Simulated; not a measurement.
# CdI2 (P-3m1): how ε∞ follows the gap

The empty bands of CdI2 (P-3m1) are shifted up rigidly by Δ, and ε∞ along x is computed for each shift. x, y and z are the Cartesian axes of the input cell.

Cell: a, b, c = 4.244, 4.244, 6.859 Å (primitive vectors), 3 atoms.

Method: PBEsol, independent particles, k-mesh 6×6×4 with interpolation inside its cells, Gaussian parameter 0.1 eV.

Launch of the response step: `dft run input.yaml --threads 4 --pin off --max-ram 8192MiB --backend cpu --events-out ev --progress --plain --runs-dir out`. The series took 7.8 min in all, on 4 threads of Intel(R) Xeon(R) Processor @ 2.50GHz (Skylake/Cascade Lake) (shared host).

| Δ (eV) | ε∞ along x |
| --- | --- |
| 0.00 | 6.277 |
| 0.40 | 5.915 |
| 0.80 | 5.605 |
| 1.20 | 5.336 |
| 1.60 | 5.099 |
| 2.00 | ? |

With one effective transition at E₀ and fixed dipole strength, ε∞ − 1 = A/(E₀ + Δ), so 1/(ε∞ − 1) is linear in Δ.

Working, on the rows shown:

| x = Δ (eV) | y = 1/(ε∞ − 1) |
| --- | --- |
| 0 | 0.189502 |
| 0.4 | 0.203459 |
| 0.8 | 0.217155 |
| 1.2 | 0.230627 |
| 1.6 | 0.243962 |

Means: x̄ = 0.8, ȳ = 0.21694. Σ(x − x̄)(y − ȳ) = 0.05444, Σ(x − x̄)² = 1.6. Slope = 0.05444 / 1.6 = 0.03402; intercept = ȳ − slope · x̄ = 0.18972. Turned back into ε∞ along x, the line misses the rows shown by at most 0.0062.

Q: What does the fit predict for the withheld row, and how well does it do?

A: At x = 2 the line gives y = 0.25777, that is 4.879. The run gave 4.889, so the extrapolation is off by 0.0095, 0.7 % of the range in the table.

Refitted with all rows, the slope is 0.0338 and the intercept 0.18984. These give E₀ = intercept/slope = 5.6 eV, far above the least direct gap of 2.51 eV: most of the screening comes from transitions well over the edge. Over the first step ε∞ falls by 14 % per eV. The cell comes from an older database entry, whose edges can be off by a per cent or so. Excitons are left out and so are local fields; PBEsol gaps are as a rule too small. Spin-orbit coupling is left out.
